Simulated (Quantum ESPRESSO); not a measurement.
# AlN: band edges against volume, part 2 of 3

How do the gap and the masses of AlN follow its volume? The cell was relaxed beforehand at this level; its volume lies 1.7 % over that of the starting entry.

Quantum ESPRESSO 7.5; DFT PBE, scalar-relativistic, plane waves, PseudoDojo norm-conserving pseudopotentials, table sr-pbe-0.4.1-standard.

So far, gap (eV): step 4 (band edges, V/V0 = 1) 4.06; step 6 (cell volume -2.0 %) 4.22; step 8 (cell volume +2.0 %) 3.89.

The database entry behind the starting cell differs from later determinations by our own check (inner coordinate u about 0.002 short), so it need not match the best structure at ambient conditions.

## 9. Cell, V/V0 = 0.96

The cell differs from the one that the last finished run ended in (a 3.148 → 3.086 Å, b 3.148 → 3.086 Å, c 5.051 → 4.947 Å).

File relax.in:

```
&control
   calculation = 'vc-relax'
   prefix = 'x'
   outdir = './tmp'
   pseudo_dir = './pseudo'
   tprnfor = .true.
   tstress = .true.
   forc_conv_thr = 1.5d-04
   etot_conv_thr = 1.0d-06
   nstep = 40
/
&system
   ibrav = 0
   nat = 4
   ntyp = 2
   ecutwfc = 84.0
   occupations = 'smearing'
   smearing = 'gaussian'
   degauss = 0.001
/
&electrons
   conv_thr = 1.0d-10
   mixing_beta = 0.7
   electron_maxstep = 100
/
&ions
/
&cell
   press_conv_thr = 0.1
   cell_dofree = 'shape'
/
ATOMIC_SPECIES
 Al     26.9815  Al.upf
 N      14.0070  N.upf
CELL_PARAMETERS angstrom
     3.086200303    0.000000000    0.000000000
    -1.543100151    2.672727864    0.000000000
     0.000000000    0.000000000    4.946623963
ATOMIC_POSITIONS crystal
 Al     0.333333333   0.666666667  -0.000788130
 Al     0.666666667   0.333333333   0.499211870
 N      0.333333333   0.666666667   0.380788130
 N      0.666666667   0.333333333   0.880788130
K_POINTS automatic
 6 6 4 0 0 0
```

Command:

```
$ OMP_NUM_THREADS=1 mpirun -n 4 pw.x -nk 4 -in relax.in > relax.out
```

What it wrote:

```text
[banner, memory and clock lines left out]
Program PWSCF v.7.5

     Message from routine setup:
     using ibrav=0 with symmetry is DISCOURAGED, use correct ibrav instead

     G-vector sticks info

     bravais-lattice index     =            0
     lattice parameter (alat)  =       5.8321  a.u.
     unit-cell volume          =     275.3495 (a.u.)^3
     number of atoms/cell      =            4
     number of atomic types    =            2
[...]
atom    4 type  2   force =    -0.00000000   -0.00000000    0.00001258

     Total force =     0.000025     Total SCF correction =     0.000000

     Computing stress (Cartesian axis) and pressure

          total   stress  (Ry/bohr**3)                   (kbar)     P=       85.34
[...]
-0.00000000   0.00057998  -0.00000000           -0.00       85.32       -0.00
   0.00000000   0.00000000   0.00058045            0.00        0.00       85.39

     XML data file, charge density, pseudopotentials, collected wavefunctions
[key lines of the parts left out:]
!    total energy              =     -51.17446223 Ry
the Fermi energy is     8.7605 ev
convergence has been achieved in  17 iterations
```

The job ended after 29 s (4 MPI ranks of Arm Neoverse V1, shared host; peak memory 0.18 GiB).

Step by step:

```tsv
step	energy less that of the first step (eV)	largest force (eV/Å)	volume (Å³)
1	0.0000	0.0155	40.80
2	-0.0001	0.0204	40.80
3	-0.0002	0.0134	40.80
4	-0.0002	0.0021	40.80
5	-0.0002	0.0003	40.80
6	-0.0002	0.0003	40.80
```

```tsv
conventional cell, symmetrised	before	after	change
a (Å)	3.086	3.089	+0.1 %
b (Å)	3.086	3.089	+0.1 %
c (Å)	4.947	4.937	-0.2 %
volume (Å³/atom)	10.20	10.20	+0.0 %
```

Final coordinates:

```xyz
4
Lattice="3.0891 0.0000 0.0000 -1.5445 2.6752 0.0000 0.0000 0.0000 4.9374" Properties=species:S:1:pos:R:3 pbc="T T T"
Al    0.0000    1.7835   -0.0058
Al    1.5445    0.8917    2.4629
N     0.0000    1.7835    1.8821
N     1.5445    0.8917    4.3508
```

The pressure is 8.53 GPa.

The cell grew by 0.0 % in volume.

## 10. Band edges, V/V0 = 0.96

File bands.in:

```
&control
  verbosity = 'high'
   calculation = 'bands'
   prefix = 'x'
   outdir = './tmp'
   pseudo_dir = './pseudo'
/
&system
  nbnd = 18
   ibrav = 0
   nat = 4
   ntyp = 2
   ecutwfc = 84.0
   occupations = 'smearing'
   smearing = 'gaussian'
   degauss = 0.001
/
&electrons
  diago_full_acc = .true.
  diago_thr_init = 1.0d-9
   conv_thr = 1.0d-10
   mixing_beta = 0.7
   electron_maxstep = 100
/
ATOMIC_SPECIES
 Al     26.9815  Al.upf
 N      14.0070  N.upf
CELL_PARAMETERS angstrom
     3.089081388    0.000000000    0.000000000
    -1.544540694    2.675222957    0.000000000
     0.000000000    0.000000000    4.937401158
ATOMIC_POSITIONS crystal
 Al     0.333333333   0.666666667  -0.001184150
 Al     0.666666667   0.333333333   0.498815850
 N      0.333333333   0.666666667   0.381184150
 N      0.666666667   0.333333333   0.881184150
K_POINTS crystal
 106
   0.000000000  0.000000000  0.000000000 1
   0.003933141 -0.001966570  0.000000000 1
   0.000000000  0.003406200  0.000000000 1
   0.000000000  0.000000000  0.006286494 1
   0.002781150  0.001017972  0.000000000 1
   0.002781150 -0.003799122  0.000000000 1
   0.002781150 -0.001390575  0.004445223 1
   0.002781150 -0.001390575 -0.004445223 1
      [... 98 more points cut here ...]
```

Command:

```
$ OMP_NUM_THREADS=1 mpirun -n 4 pw.x -nk 4 -in bands.in > bands.out
```

What it wrote:

```text
[banner, memory and clock lines left out]
Program PWSCF v.7.5

     Atomic positions and unit cell read from directory:
     ./tmp/x.save/
     Atomic positions from file used, from input discarded

     Message from routine setup:
     using ibrav=0 with symmetry is DISCOURAGED, use correct ibrav instead

     G-vector sticks info

     bravais-lattice index     =            0
     lattice parameter (alat)  =       5.8321  a.u.
     unit-cell volume          =     275.3495 (a.u.)^3
     number of atoms/cell      =            4
     number of atomic types    =            2
[...]
-7.9267  -5.6965   1.2958   6.5015   6.5020   7.1618   7.1625   7.4067
[...]
22.0774  22.0871

          k = 0.0000 0.0039-0.0000 (  3583 PWs)   bands (ev):

[...]
22.0774  22.0871

          k =-0.0000-0.0000 0.0039 (  3579 PWs)   bands (ev):

[...]
22.0888  22.0888

     [... levels at further points cut ...]
          k = 0.0085-0.0085-0.0085 (  3582 PWs)   bands (ev):

    -7.9247  -5.6973   1.3000   6.4957   6.5005   7.1549   7.1621   7.4018
    11.8146  14.2571  18.1792  18.7057  18.7223  20.7500  20.7567  20.7894
    22.0165  22.0824

     XML data file, pseudopotentials, collected wavefunctions
```

The job ended after 24 s (4 MPI ranks; peak memory 0.18 GiB).

Principal masses from central differences at 0.008 and 0.03 1/Å; none where several bands meet, where no mass tensor could be fitted or where the gap at the point is too small for a parabola; 0.04 and 0.08 1/Å away from Γ, extrapolated to zero step, since the plane-wave count jumps with k. Band extrema:

```tsv
band	point	k1	k2	k3	valleys in the zone	degeneracy	E - E_VBM (eV)	direct gap there (eV)	m1 (m_e)	m2 (m_e)	m3 (m_e)	DOS mass of one valley (m_e)	conductivity mass (m_e)	non-parabolicity (1/eV)
conduction	Γ	0	0	0	1	1	4.397	4.397	0.303	0.314	0.314	0.31	0.31	-
valence	Γ	0	0	0	1	1	0	4.397	0.252	4.51	4.51	1.73	0.681	-
```

The gap is 4.397 eV, +340 meV against the first member of the series.

## 11. Cell, V/V0 = 1.04

The cell differs from the one that the last finished run ended in (a 3.089 → 3.170 Å, b 3.089 → 3.170 Å, c 4.937 → 5.080 Å).

Edit relax.in of step 9 so:

```diff
@@ -35,5 +35,5 @@
 CELL_PARAMETERS angstrom
-     3.086200303    0.000000000    0.000000000
-    -1.543100151    2.672727864    0.000000000
-     0.000000000    0.000000000    4.946623963
+     3.169651236    0.000000000    0.000000000
+    -1.584825618    2.744998491    0.000000000
+     0.000000000    0.000000000    5.080380797
 ATOMIC_POSITIONS crystal
```

Command:

```
$ OMP_NUM_THREADS=1 mpirun -n 4 pw.x -nk 4 -in relax.in > relax.out
```

What it wrote:

```text
[banner, memory and clock lines left out]
Program PWSCF v.7.5

     Message from routine setup:
     using ibrav=0 with symmetry is DISCOURAGED, use correct ibrav instead

     G-vector sticks info

     bravais-lattice index     =            0
     lattice parameter (alat)  =       5.9898  a.u.
     unit-cell volume          =     298.2953 (a.u.)^3
     number of atoms/cell      =            4
     number of atomic types    =            2
[...]
atom    4 type  2   force =     0.00000000    0.00000000   -0.00001073

     Total force =     0.000021     Total SCF correction =     0.000000

     Computing stress (Cartesian axis) and pressure

          total   stress  (Ry/bohr**3)                   (kbar)     P=      -70.08
[...]
0.00000000  -0.00047621  -0.00000000            0.00      -70.05       -0.00
   0.00000000   0.00000000  -0.00047680            0.00        0.00      -70.14

     XML data file, charge density, pseudopotentials, collected wavefunctions
[key lines of the parts left out:]
!    total energy              =     -51.17487361 Ry
the Fermi energy is     7.7699 ev
convergence has been achieved in  17 iterations
```

Wall time 30 s (4 MPI ranks); peak memory 0.18 GiB.

The pressure is -7.01 GPa.

## 12. Band edges, V/V0 = 1.04

File bands.in:

```
&control
  verbosity = 'high'
   calculation = 'bands'
   prefix = 'x'
   outdir = './tmp'
   pseudo_dir = './pseudo'
/
&system
  nbnd = 18
   ibrav = 0
   nat = 4
   ntyp = 2
   ecutwfc = 84.0
   occupations = 'smearing'
   smearing = 'gaussian'
   degauss = 0.001
/
&electrons
  diago_full_acc = .true.
  diago_thr_init = 1.0d-9
   conv_thr = 1.0d-10
   mixing_beta = 0.7
   electron_maxstep = 100
/
ATOMIC_SPECIES
 Al     26.9815  Al.upf
 N      14.0070  N.upf
CELL_PARAMETERS angstrom
     3.167360089    0.000000000    0.000000000
    -1.583680045    2.743014300    0.000000000
     0.000000000    0.000000000    5.087733361
ATOMIC_POSITIONS crystal
 Al     0.333333333   0.666666667  -0.000498619
 Al     0.666666667   0.333333333   0.499501381
 N      0.333333333   0.666666667   0.380498619
 N      0.666666667   0.333333333   0.880498619
K_POINTS crystal
 106
   0.000000000  0.000000000  0.000000000 1
   0.004032808 -0.002016404  0.000000000 1
   0.000000000  0.003492514  0.000000000 1
   0.000000000  0.000000000  0.006477903 1
   0.002851626  0.001043768  0.000000000 1
   0.002851626 -0.003895394  0.000000000 1
   0.002851626 -0.001425813  0.004580569 1
   0.002851626 -0.001425813 -0.004580569 1
      [... 98 more points cut here ...]
```

Command:

```
$ OMP_NUM_THREADS=1 mpirun -n 4 pw.x -nk 4 -in bands.in > bands.out
```

What it wrote:

```text
[banner, memory and clock lines left out]
Program PWSCF v.7.5

     Atomic positions and unit cell read from directory:
     ./tmp/x.save/
     Atomic positions from file used, from input discarded

     Message from routine setup:
     using ibrav=0 with symmetry is DISCOURAGED, use correct ibrav instead

     G-vector sticks info

     bravais-lattice index     =            0
     lattice parameter (alat)  =       5.9898  a.u.
     unit-cell volume          =     298.2953 (a.u.)^3
     number of atoms/cell      =            4
     number of atomic types    =            2
[...]
-8.2858  -6.3200   0.7990   5.7328   5.7334   6.3594   6.3602   6.5349
[...]
20.6862  20.6943

          k =-0.0000 0.0040-0.0000 (  3887 PWs)   bands (ev):

[...]
20.6862  20.6943

          k =-0.0000-0.0000 0.0040 (  3887 PWs)   bands (ev):

[...]
20.6958  20.6958

     [... levels at further points cut ...]
          k = 0.0087-0.0087-0.0087 (  3894 PWs)   bands (ev):

    -8.2839  -6.3207   0.8030   5.7269   5.7319   6.3517   6.3597   6.5297
    10.2802  12.7750  16.6657  17.3373  17.3527  19.0579  19.1850  19.1921
    20.6310  20.6900

     XML data file, pseudopotentials, collected wavefunctions
```

Elapsed: 24 s, on 4 MPI ranks; peak memory 0.18 GiB; 96 s of CPU time.

Principal masses from central differences at 0.008 and 0.03 1/Å; none where several bands meet, where no mass tensor could be fitted or where the gap at the point is too small for a parabola; 0.04 and 0.08 1/Å away from Γ, extrapolated to zero step, since the plane-wave count jumps with k. Band extrema:

```tsv
band	point	k1	k2	k3	valleys in the zone	degeneracy	E - E_VBM (eV)	direct gap there (eV)	m1 (m_e)	m2 (m_e)	m3 (m_e)	DOS mass of one valley (m_e)	conductivity mass (m_e)	non-parabolicity (1/eV)
conduction	Γ	0	0	0	1	1	3.733	3.733	0.267	0.282	0.282	0.277	0.277	-
valence	Γ	0	0	0	1	1	0	3.733	0.232	4.98	4.98	1.79	0.637	-
```

The gap is 3.733 eV, -324 meV against the first member of the series.

## 13. Cell, V/V0 = 0.94

The cell differs from the one that the last finished run ended in (a 3.167 → 3.065 Å, b 3.167 → 3.065 Å, c 5.088 → 4.912 Å).

Edit relax.in of step 11 so:

```diff
@@ -35,5 +35,5 @@
 CELL_PARAMETERS angstrom
-     3.169651236    0.000000000    0.000000000
-    -1.584825618    2.744998491    0.000000000
-     0.000000000    0.000000000    5.080380797
+     3.064617777    0.000000000    0.000000000
+    -1.532308888    2.654036848    0.000000000
+     0.000000000    0.000000000    4.912031056
 ATOMIC_POSITIONS crystal
```

Command:

```
$ OMP_NUM_THREADS=1 mpirun -n 4 pw.x -nk 4 -in relax.in > relax.out
```

What it wrote:

```text
[banner, memory and clock lines left out]
Program PWSCF v.7.5

     Message from routine setup:
     using ibrav=0 with symmetry is DISCOURAGED, use correct ibrav instead

     G-vector sticks info

     bravais-lattice index     =            0
     lattice parameter (alat)  =       5.7913  a.u.
     unit-cell volume          =     269.6131 (a.u.)^3
     number of atoms/cell      =            4
     number of atomic types    =            2
[...]
atom    4 type  2   force =    -0.00000000   -0.00000000    0.00001527

     Total force =     0.000031     Total SCF correction =     0.000000

     Computing stress (Cartesian axis) and pressure

          total   stress  (Ry/bohr**3)                   (kbar)     P=      134.68
[...]
-0.00000000   0.00091537  -0.00000000           -0.00      134.66       -0.00
  -0.00000000  -0.00000000   0.00091594           -0.00       -0.00      134.74

     XML data file, charge density, pseudopotentials, collected wavefunctions
[key lines of the parts left out:]
!    total energy              =     -51.17018478 Ry
the Fermi energy is     9.0264 ev
convergence has been achieved in  17 iterations
```

Wall time 28 s (4 MPI ranks); peak memory 0.18 GiB.

The pressure is 13.47 GPa.

## 14. Band edges, V/V0 = 0.94

File bands.in:

```
&control
  verbosity = 'high'
   calculation = 'bands'
   prefix = 'x'
   outdir = './tmp'
   pseudo_dir = './pseudo'
/
&system
  nbnd = 18
   ibrav = 0
   nat = 4
   ntyp = 2
   ecutwfc = 84.0
   occupations = 'smearing'
   smearing = 'gaussian'
   degauss = 0.001
/
&electrons
  diago_full_acc = .true.
  diago_thr_init = 1.0d-9
   conv_thr = 1.0d-10
   mixing_beta = 0.7
   electron_maxstep = 100
/
ATOMIC_SPECIES
 Al     26.9815  Al.upf
 N      14.0070  N.upf
CELL_PARAMETERS angstrom
     3.069230951    0.000000000    0.000000000
    -1.534615475    2.658031973    0.000000000
     0.000000000    0.000000000    4.897276205
ATOMIC_POSITIONS crystal
 Al     0.333333333   0.666666667  -0.001435375
 Al     0.666666667   0.333333333   0.498564625
 N      0.333333333   0.666666667   0.381435375
 N      0.666666667   0.333333333   0.881435375
K_POINTS crystal
 106
   0.000000000  0.000000000  0.000000000 1
   0.003907866 -0.001953933  0.000000000 1
   0.000000000  0.003384311  0.000000000 1
   0.000000000  0.000000000  0.006235406 1
   0.002763279  0.001011430  0.000000000 1
   0.002763279 -0.003774709  0.000000000 1
   0.002763279 -0.001381639  0.004409098 1
   0.002763279 -0.001381639 -0.004409098 1
      [... 98 more points cut here ...]
```

Command:

```
$ OMP_NUM_THREADS=1 mpirun -n 4 pw.x -nk 4 -in bands.in > bands.out
```

What it wrote:

```text
[banner, memory and clock lines left out]
Program PWSCF v.7.5

     Atomic positions and unit cell read from directory:
     ./tmp/x.save/
     Atomic positions from file used, from input discarded

     Message from routine setup:
     using ibrav=0 with symmetry is DISCOURAGED, use correct ibrav instead

     G-vector sticks info

     bravais-lattice index     =            0
     lattice parameter (alat)  =       5.7913  a.u.
     unit-cell volume          =     269.6131 (a.u.)^3
     number of atoms/cell      =            4
     number of atomic types    =            2
[...]
-7.8279  -5.5223   1.4341   6.7101   6.7106   7.3804   7.3811   7.6501
[...]
22.4569  22.4671

          k = 0.0000 0.0039-0.0000 (  3523 PWs)   bands (ev):

[...]
22.4569  22.4671

          k =-0.0000-0.0000 0.0039 (  3513 PWs)   bands (ev):

[...]
22.4688  22.4688

     [... levels at further points cut ...]
          k = 0.0084-0.0084-0.0084 (  3525 PWs)   bands (ev):

    -7.8258  -5.5232   1.4383   6.7043   6.7091   7.3737   7.3807   7.6453
    12.2340  14.6579  18.5960  19.0716  19.0884  21.1729  21.1796  21.2654
    22.3948  22.4622

     XML data file, pseudopotentials, collected wavefunctions
```

Wall time 22 s (4 MPI ranks); peak memory 0.18 GiB; 89 s of CPU time.

Principal masses from central differences at 0.008 and 0.03 1/Å; none where several bands meet, where no mass tensor could be fitted or where the gap at the point is too small for a parabola; 0.04 and 0.08 1/Å away from Γ, extrapolated to zero step, since the plane-wave count jumps with k. Band extrema:

```tsv
band	point	k1	k2	k3	valleys in the zone	degeneracy	E - E_VBM (eV)	direct gap there (eV)	m1 (m_e)	m2 (m_e)	m3 (m_e)	DOS mass of one valley (m_e)	conductivity mass (m_e)	non-parabolicity (1/eV)
conduction	Γ	0	0	0	1	1	4.573	4.573	0.313	0.323	0.323	0.319	0.319	-
valence	Γ	0	0	0	1	1	0	4.573	0.257	4.39	4.39	1.71	0.691	-
```

The gap is 4.573 eV, +517 meV against the first member of the series.

## 15. Cell, V/V0 = 1.06

The cell differs from the one that the last finished run ended in (a 3.069 → 3.190 Å, b 3.069 → 3.190 Å, c 4.897 → 5.113 Å).

Edit relax.in of step 13 so:

```diff
@@ -35,5 +35,5 @@
 CELL_PARAMETERS angstrom
-     3.064617777    0.000000000    0.000000000
-    -1.532308888    2.654036848    0.000000000
-     0.000000000    0.000000000    4.912031056
+     3.189840641    0.000000000    0.000000000
+    -1.594920320    2.762483030    0.000000000
+     0.000000000    0.000000000    5.112740783
 ATOMIC_POSITIONS crystal
```

Command:

```
$ OMP_NUM_THREADS=1 mpirun -n 4 pw.x -nk 4 -in relax.in > relax.out
```

What it wrote:

```text
[banner, memory and clock lines left out]
Program PWSCF v.7.5

     Message from routine setup:
     using ibrav=0 with symmetry is DISCOURAGED, use correct ibrav instead

     G-vector sticks info

     bravais-lattice index     =            0
     lattice parameter (alat)  =       6.0279  a.u.
     unit-cell volume          =     304.0318 (a.u.)^3
     number of atoms/cell      =            4
     number of atomic types    =            2
[...]
atom    4 type  2   force =     0.00000000    0.00000000   -0.00000315

     Total force =     0.000006     Total SCF correction =     0.000000

     Computing stress (Cartesian axis) and pressure

          total   stress  (Ry/bohr**3)                   (kbar)     P=     -100.31
[...]
0.00000000  -0.00068176  -0.00000000            0.00     -100.29       -0.00
  -0.00000000  -0.00000000  -0.00068208           -0.00       -0.00     -100.34

     XML data file, charge density, pseudopotentials, collected wavefunctions
[key lines of the parts left out:]
!    total energy              =     -51.17154427 Ry
the Fermi energy is     7.5394 ev
convergence has been achieved in  17 iterations
```

Elapsed: 33 s, on 4 MPI ranks; peak memory 0.18 GiB.

The pressure is -10.03 GPa.

(Continued in part 3 of 3.)

[Launcher and loader lines and one remark on files are left out of these logs.]

[Logs are printed without paths, hosts, clocks, repeated set-up lines and the standing remarks that a program may print on its own settings, such as how far it seeks lower states.]

[Hosts, paths, dates, database ids (printed as entryN), source tags and the programs' standing remarks are cut or masked in the printed files.]
